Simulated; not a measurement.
# Calculated records

```xyz
2
Lattice="0.000 2.825 2.825 2.825 0.000 2.825 2.825 2.825 0.000" Properties=species:S:1:pos:R:3 pbc="T T T" subject="BeTe (F-43m): thermal expansion under pressure" method="DFT RPBE, scalar-relativistic, plane waves, PAW" program="unnamed code" settings_of_one_run="cutoff 487.2 eV, 8×8×8 k-mesh, fixed occupations, highest temperature 800 K, 4×4×4 q-mesh" cost="9 runs, 16 min in all on 4 threads of Arm Neoverse V1, shared host (the runs of this entry)" notes="The database entry behind the starting cell differs from later determinations by our own check (an axis about 1.5 % short against later determinations). The program’s warnings: phonon interpolation lacks quadrupole term and thermal expansion settings." settings_of_these_figures="RPBE, 487.2 eV, k 8×8×8, q 4×4×4, 2 GPa" volume_expansion_coefficient_at_298_k="23.02 1e-6/K" c_p_at_298_k="20.85 J/mol-atom/K" entropy_at_298_k="26.64 J/mol-atom/K" isothermal_bulk_modulus_at_298_k="58.13 GPa" grueneisen_parameter_at_298_k="0.8864" volume_at_298_k="22.80 Å³/atom" principal_linear_expansion_coefficients_at_298_k="7.672, 7.672, 7.672 1e-6/K"
Be    0.000    0.000    0.000
Te    1.412    1.412    1.412
```

[Logs are printed without paths, hosts, clocks, repeated set-up lines and the standing remarks that a program may print on its own settings, such as how far it seeks lower states.]

[Hosts, paths, dates, database ids (printed as entryN), source tags and the programs' standing remarks are cut or masked in the printed files.]

[A step with changed settings may run another functional than the one named; its input shows which.]
